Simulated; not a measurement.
# λ, α²F and ρ(T) of InTe (Fm-3m)

Wanted: the electron–phonon coupling λ, α²F(ω) and the phonon-limited resistivity of InTe (Fm-3m), on meshes from cheap to dear.

Method: DFT PBEsol, scalar-relativistic, plane waves, PAW.

Report form: the programs' logs are mostly left out.

In doubt: the program doubts the meshes or the phonons of the coupling sums (step 8), which bears on λ, Tc and transport values.

## Step 1: Starting point

The structure is cubic, space group Fm-3m (No. 225). Conventional cell: a = 6.160 Å, b = 6.160 Å, c = 6.160 Å, α = 90.00°, β = 90.00°, γ = 90.00°. Nearest to In lie 6 Te at 3.08 Å. Nearest to Te lie 6 In at 3.08 Å. Farther neighbours and most contacts between anions are not listed.

## Step 2: Relaxation

The structure is brought to rest under this functional.

The input, input.yaml:

```yaml
crystal:
  lattice:
    - [0.0, 3.08, 3.08]
    - [3.08, 0.0, 3.08]
    - [3.08, 3.08, 0.0]
  atoms:
    - { symbol: In, position: [0.0, 0.0, 0.0] }
    - { symbol: Te, position: [0.5, 0.5, 0.5] }
kpoints:
  mp_grid: { grid: [8, 8, 8] }
hamiltonian:
  xc: pbesol
scf:
  occupations: { method: gaussian, width: 0.1 }
output:
  forces: true
  stress: true
  eigenvalues: true
relax:
  adjacent_minimum: "off"
  f_tol: 0.005
  max_steps: 80
  cell: { stress_tol: 0.05 }
```

Command:

```sh
dft run input.yaml --threads 4 --pin off --max-ram 10240MiB --backend cpu --events-out ev --progress --plain --runs-dir out
```

Elapsed: 2.5 s, on 4 threads of Arm Neoverse V1, shared host; peak memory 0.37 GiB.

Little changed from the start: no atom moved by 0.005 Å and no cell edge by 0.1 %.

This step gave:

| Property | Result |
| --- | --- |
| pressure | -4.18e-4 GPa |
| volume per atom | 29.31 Å³ |
| metallic on mesh | yes |
| gap on the k-mesh | 0 eV |

The largest force is now zero by symmetry and the largest stress component 4.2e-4 GPa, small enough for phonons.

## Step 3: Phonons by linear response: q 2×2×2, k 4×4×4

Before any scattering is computed, the phonons show whether the structure is a minimum.

The input, input.yaml:

```yaml
crystal:
  lattice:
    - [0.0, 3.0830705597, 3.0830705597]
    - [3.0830705597, 0.0, 3.0830705597]
    - [3.0830705597, 3.0830705597, 0.0]
  atoms:
    - { symbol: In, position: [0.0, 0.0, 0.0] }
    - { symbol: Te, position: [0.5, 0.5, 0.5] }
kpoints:
  mp_grid: { grid: [4, 4, 4] }
hamiltonian:
  xc: pbesol
scf:
  occupations: { method: methfessel_paxton, width: 0.2 }
output:
  eigenvalues: true
phonons:
  method: dfpt
  qmesh: [2, 2, 2]
  temperatures: { t_max: 1000, t_step: 50 }
  qpath:
    path:
      - [[0.0, 0.0, 0.0], [0.5, 0.0, 0.5], [0.625, 0.25, 0.625]]
      - [[0.375, 0.375, 0.75], [0.0, 0.0, 0.0], [0.5, 0.5, 0.5], [0.5, 0.25, 0.75], [0.5, 0.0, 0.5]]
    npoints: 10
```

Elapsed: 6.7 s, on 4 threads; peak memory 0.51 GiB; 23 s of CPU time.

Numbers from this step:

```
zero point energy                                                              : 0.03276 eV/cell
share of imaginary modes in the plain interpolation between solved wavevectors : 0
highest frequency, solved or plainly interpolated                              : 126.9 cm⁻¹
Debye temperature (second moment)                                              : 169 K
```

Solved on the 2×2×2 mesh alone; all other wavevectors are interpolated. The phonon branches at the labelled points (cm⁻¹):

| point | branch 1 | branch 2 | branch 3 | branch 4 | branch 5 | branch 6 |
| --- | --- | --- | --- | --- | --- | --- |
| Γ | 0 | 0 | 0 | 88 | 88 | 88 |
| halfway | 48 | 48 | 79 | 92 | 105 | 105 |
| X | 36 | 36 | 41 | 106 | 106 | 118 |
| halfway | 42 | 46 | 50 | 106 | 108 | 119 |
| U | 56 | 56 | 73 | 104 | 112 | 121 |
| jump to K | 56 | 56 | 73 | 104 | 112 | 121 |
| halfway | 58 | 70 | 89 | 92 | 105 | 111 |
| Γ | 0 | 0 | 0 | 88 | 88 | 88 |
| halfway | 59 | 59 | 79 | 95 | 95 | 110 |
| L | 87 | 87 | 98 | 98 | 113 | 127 |
| halfway | 70 | 71 | 95 | 98 | 116 | 121 |
| W | 55 | 55 | 82 | 94 | 118 | 118 |
| halfway | 46 | 49 | 59 | 103 | 111 | 119 |
| X | 36 | 36 | 41 | 106 | 106 | 118 |

Lowest modes at the softest wavevector of the mesh. Modes at q = (0.500, 0.000, 0.500), with each element's share of the kinetic energy:

| mode | frequency (cm⁻¹) | In % | Te % |
| --- | --- | --- | --- |
| 1 | 36.2 | 64 | 36 |
| 2 | 36.2 | 64 | 36 |
| 3 | 40.6 | 65 | 35 |
| 4 | 106.2 | 36 | 64 |
| 5 | 106.2 | 36 | 64 |
| 6 | 118.1 | 35 | 65 |

Displacements in mode 1 (36.2 cm⁻¹), the largest set to 1, in the home cell:
```
In1  0.00  0.00  1.00
Te2  0.00  0.00 -0.70
```

Displacements in mode 4 (106.2 cm⁻¹), the largest set to 1, in the home cell:
```
In1  0.00  0.00 -0.78
Te2  0.00  0.00 -1.00
```

Among the solved wavevectors the lowest mode, translations apart, is 36.2 cm⁻¹, so these are real on this k mesh.

## Step 4: Electron–phonon run: q 2×2×2, k 4×4×4, scattering 8×8×8

The cheapest meshes give a first estimate and the cost of a run.

Edit input.yaml of step 3 so:

```diff
@@ -25 +25,6 @@
     npoints: 10
+  electrical_resistivity:
+    mesh: [8, 8, 8]
+    temperatures: [20.0, 50.0, 77.0, 100.0, 150.0, 200.0, 300.0, 400.0, 600.0, 800.0]
+  superconductivity: { mesh: [8, 8, 8], eliashberg_equations: false }
+  electron_occupations: "off"
```

Run time: 15 s. Hardware: 4 threads; peak memory 0.58 GiB; 48 s of CPU time.

This step gave:

```
resistivity at 300 K                 : 15.8 μΩ cm
coupling constant λ                  : 0.4814
density of states at the Fermi level : 0.4167 states/eV a spin and cell
log mean phonon energy ħω_log        : 10.55 meV
transport coupling constant λ_tr     : 0.5377, 0.5377, 0.5377 (xx, yy, zz)
Drude plasma energy                  : 6.312, 6.312, 6.312 eV (xx, yy, zz)
resistivity times mean free path     : 13.46, 13.46, 13.46 × 10⁻¹⁶ Ω m² (xx, yy, zz)
second-moment phonon energy ħω₂      : 11.38 meV
coupling λ by branch                 : 0.0656, 0.0763, 0.0859, 0.0795, 0.0862, 0.088 (branches by rank of frequency)
```

Resistivity, by row:

| T (K) | ρ_xx (μΩ cm) | ρ_yy | ρ_zz | ρ by Ziman's lowest order, mean | ρ by relaxation times, mean | within 2 % of the coarser mesh |
| --- | --- | --- | --- | --- | --- | --- |
| 20 | 0.07424 | 0.07424 | 0.07424 | 0.1296 | 0.07439 | no |
| 50 | 1.437 | 1.437 | 1.437 | 1.631 | 1.329 | no |
| 77 | 3.182 | 3.182 | 3.182 | 3.322 | 2.912 | no |
| 100 | 4.613 | 4.613 | 4.613 | 4.722 | 4.213 | no |
| 150 | 7.539 | 7.539 | 7.539 | 7.637 | 6.881 | no |
| 200 | 10.34 | 10.34 | 10.34 | 10.46 | 9.438 | no |
| 300 | 15.8 | 15.8 | 15.8 | 15.98 | 14.42 | no |
| 400 | 21.19 | 21.19 | 21.19 | 21.45 | 19.34 | no |
| 600 | 31.91 | 31.91 | 31.91 | 32.4 | 29.12 | no |
| 800 | 42.66 | 42.66 | 42.66 | 43.56 | 38.91 | no |

By its own test the run is not converged in the mesh. λ = 0.481 and 15.8 μΩ cm at 300 K. The run's own test puts 46 % between its two finest meshes on the component of the resistivity at 300 K that moves most, so it is not converged. By the run's own test λ moves by 12 % between its two finest scattering meshes.

## Step 5: Coupling and resistivity: q 2×2×2, k 6×6×6, scattering 12×12×12

The next rung changes the k mesh of the density and its response; the scattering mesh, which samples the Fermi surface; the phonon self-energy between the q points, now taken in.

Edit input.yaml of step 4 so:

```diff
@@ -9,3 +9,3 @@
 kpoints:
-  mp_grid: { grid: [4, 4, 4] }
+  mp_grid: { grid: [6, 6, 6] }
 hamiltonian:
@@ -26,5 +26,4 @@
   electrical_resistivity:
-    mesh: [8, 8, 8]
+    mesh: [12, 12, 12]
     temperatures: [20.0, 50.0, 77.0, 100.0, 150.0, 200.0, 300.0, 400.0, 600.0, 800.0]
-  superconductivity: { mesh: [8, 8, 8], eliashberg_equations: false }
-  electron_occupations: "off"
+  superconductivity: { mesh: [12, 12, 12] }
```

Run time: 60 s. Hardware: 4 threads; peak memory 1.8 GiB; 3.7 min of CPU time.

Numbers from this step:

| Item | Value |
| --- | --- |
| zero point energy | 0.02721 eV/cell |
| highest frequency, solved or plainly interpolated | 117.3 cm⁻¹ |
| Debye temperature (second moment) | 144 K |
| resistivity at 300 K | 19.29 μΩ cm |
| coupling constant λ | 0.6323 |
| density of states at the Fermi level | 0.4415 states/eV a spin and cell |
| log mean phonon energy ħω_log | 8.525 meV |
| transport coupling constant λ_tr | 0.7248, 0.7248, 0.7248 (xx, yy, zz) |
| Drude plasma energy | 6.655, 6.655, 6.655 eV (xx, yy, zz) |
| resistivity times mean free path | 12.13, 12.13, 12.13 × 10⁻¹⁶ Ω m² (xx, yy, zz) |
| second-moment phonon energy ħω₂ | 9.905 meV |
| coupling λ by branch | 0.118, 0.122, 0.135, 0.107, 0.0722, 0.0779 (branches by rank of frequency) |

Phonon-limited, linearised Boltzmann equation on a 12x12x12 mesh. Table of resistivity, along x by temperature:

| temperature (K) | resistivity, along x (μΩ cm) |
| --- | --- |
| 20 | 0.200 |
| 50 | 2.09 |
| 77 | 4.15 |
| 100 | 5.83 |
| 150 | 9.30 |
| 200 | 12.7 |
| 300 | 19.3 |
| 400 | 25.9 |
| 600 | 39.0 |
| 800 | 52.1 |

The run reports squared frequencies that differ by up to 72 % between the solve mesh and the fine mesh. By its own test the run is not converged in the mesh. λ = 0.632 and 19.3 μΩ cm at 300 K, against 0.481 and 15.8 in the run with q 2×2×2, k 4×4×4, scattering 8×8×8 (+31.3 % and +22.1 %). N(E_F) moves by +6.0 % and the coupling-weighted phonon energy by -13.0 %; λ goes as N/ω², which would give +39.9 % if the matrix elements stayed.

## Step 6: Coupling and resistivity: shifted k mesh

The k mesh is shifted off the zone centre.

Edit input.yaml of step 5 so:

```diff
@@ -9,3 +9,3 @@
 kpoints:
-  mp_grid: { grid: [6, 6, 6] }
+  mp_grid: { grid: [4, 4, 4], shift: [0.5, 0.5, 0.5] }
 hamiltonian:
@@ -26,4 +26,4 @@
   electrical_resistivity:
-    mesh: [12, 12, 12]
+    mesh: [8, 8, 8]
     temperatures: [20.0, 50.0, 77.0, 100.0, 150.0, 200.0, 300.0, 400.0, 600.0, 800.0]
-  superconductivity: { mesh: [12, 12, 12] }
+  electron_occupations: "off"
```

It took 16 s on 4 threads; peak memory 0.51 GiB.

The run ended with an error.

The program's message: “electrical resistivity: the mode of lowest frequency at the wavevector [-0.5000, -0.5000, -0.5000] is imaginary, -37.49 cm⁻¹ (written negative): the force constants describe an unstable lattice; relax …”

The run stops because a mode is imaginary on the scattering mesh, where no scattering rate is defined; denser k meshes, other smearings and, between solved wavevectors, finer q meshes show whether the instability is real.

## Step 7: Coupling and resistivity: shifted k mesh, Fermi–Dirac smearing of 0.25 eV

A wider smearing, here an electronic temperature near 2,900 K, can hold a lattice whose soft mode comes from sharp features of the Fermi surface; what follows then describes hot electrons.

Edit input.yaml of step 6 so:

```diff
@@ -13,3 +13,3 @@
 scf:
-  occupations: { method: methfessel_paxton, width: 0.2 }
+  occupations: { method: fermi_dirac, width: 0.25 }
 output:
```

The job ended after 26 s (4 threads; peak memory 0.59 GiB).

This step gave:

* zero point energy: 0.02968 eV/cell
* highest frequency, solved or plainly interpolated: 118.8 cm⁻¹
* Debye temperature (second moment): 154 K
* resistivity at 300 K: 20.53 μΩ cm
* coupling constant λ: 0.6111
* density of states at the Fermi level: 0.4168 states/eV a spin and cell
* log mean phonon energy ħω_log: 9.11 meV
* transport coupling constant λ_tr: 0.6954, 0.6954, 0.6954 (xx, yy, zz)
* Drude plasma energy: 6.311, 6.311, 6.311 eV (xx, yy, zz)
* resistivity times mean free path: 13.46, 13.46, 13.46 × 10⁻¹⁶ Ω m² (xx, yy, zz)
* second-moment phonon energy ħω₂: 9.942 meV, from the broadened α²F curve
* coupling λ by branch: 0.114, 0.102, 0.124, 0.098, 0.0869, 0.0858 (branches by rank of frequency)

Phonon-limited, linearised Boltzmann equation on a 8x8x8 mesh. Table of resistivity, along x by temperature:

| temperature (K) | resistivity, along x (μΩ cm) |
| --- | --- |
| 20 | 0.154 |
| 50 | 2.18 |
| 77 | 4.41 |
| 100 | 6.21 |
| 150 | 9.92 |
| 200 | 13.5 |
| 300 | 20.5 |
| 400 | 27.5 |
| 600 | 41.3 |
| 800 | 55.2 |

Some states were left unconverged by the eigensolver. By its own test the run is not converged in the mesh. λ = 0.611 and 20.5 μΩ cm at 300 K, against 0.481 and 15.8 in the run with q 2×2×2, k 4×4×4, scattering 8×8×8 (+26.9 % and +29.9 %). N(E_F) moves by +0.0 % and the coupling-weighted phonon energy by -12.6 %; λ goes as N/ω², which would give +31.1 % if the matrix elements stayed. The run's own test puts 47 % between its two finest meshes on the component of the resistivity at 300 K that moves most, more than that change; on the next coarser mesh the mean ρ changes by +26.7 % between the two runs, against +29.9 % on the finest. By the run's own test λ moves by 13 % between its two finest scattering meshes. A wide smearing, an electronic temperature of thousands of kelvin, holds the lattice stable and may only mask the instability.

## Step 8: Electron–phonon run: q 3×3×3, k 9×9×9, scattering 12×12×12

The next rung changes the q mesh, which sets the reach of the force constants and couplings; the k mesh of the density and its response.

input.yaml, the sections that differ from step 7:

```yaml
kpoints:
  mp_grid: { grid: [9, 9, 9] }
scf:
  occupations: { method: methfessel_paxton, width: 0.2 }
phonons:
  method: dfpt
  qmesh: [3, 3, 3]
  temperatures: { t_max: 1000, t_step: 50 }
  qpath:
    path:
      - [[0.0, 0.0, 0.0], [0.5, 0.0, 0.5], [0.625, 0.25, 0.625]]
      - [[0.375, 0.375, 0.75], [0.0, 0.0, 0.0], [0.5, 0.5, 0.5], [0.5, 0.25, 0.75], [0.5, 0.0, 0.5]]
    npoints: 10
  electrical_resistivity:
    mesh: [12, 12, 12]
    temperatures: [20.0, 50.0, 77.0, 100.0, 150.0, 200.0, 300.0, 400.0, 600.0, 800.0]
  superconductivity: { mesh: [12, 12, 12] }
# crystal, hamiltonian, output: as in step 7
```

The job ended after 3.8 min (4 threads; peak memory 3.4 GiB).

This step gave:

```
zero point energy                                 : 0.02927 eV/cell
highest frequency, solved or plainly interpolated : 120.1 cm⁻¹
resistivity at 300 K                              : 19.81 μΩ cm
coupling constant λ                               : 0.6516
density of states at the Fermi level              : 0.441 states/eV a spin and cell
log mean phonon energy ħω_log                     : 8.424 meV
transport coupling constant λ_tr                  : 0.7466, 0.7466, 0.7466 (xx, yy, zz)
Drude plasma energy                               : 6.662, 6.662, 6.662 eV (xx, yy, zz)
resistivity times mean free path                  : 12.12, 12.12, 12.12 × 10⁻¹⁶ Ω m² (xx, yy, zz)
second-moment phonon energy ħω₂                   : 9.793 meV
coupling λ by branch                              : 0.126, 0.129, 0.141, 0.109, 0.0728, 0.0732 (branches by rank of frequency)
```

The program warns of modes at or below zero frequency in the interpolation and leaves them out of its thermodynamic sums. By its own test the run is not converged in the mesh. λ = 0.652 and 19.8 μΩ cm at 300 K, against 0.632 and 19.3 in the run with q 2×2×2, k 6×6×6, scattering 12×12×12 (+3.1 % and +2.7 %).

[end of part 1 of 2]

[Logs are printed without paths, hosts, clocks, repeated set-up lines and the standing remarks that a program may print on its own settings, such as how far it seeks lower states.]

[Hosts, paths, dates, database ids (printed as entryN), source tags and the programs' standing remarks are cut or masked in the printed files.]
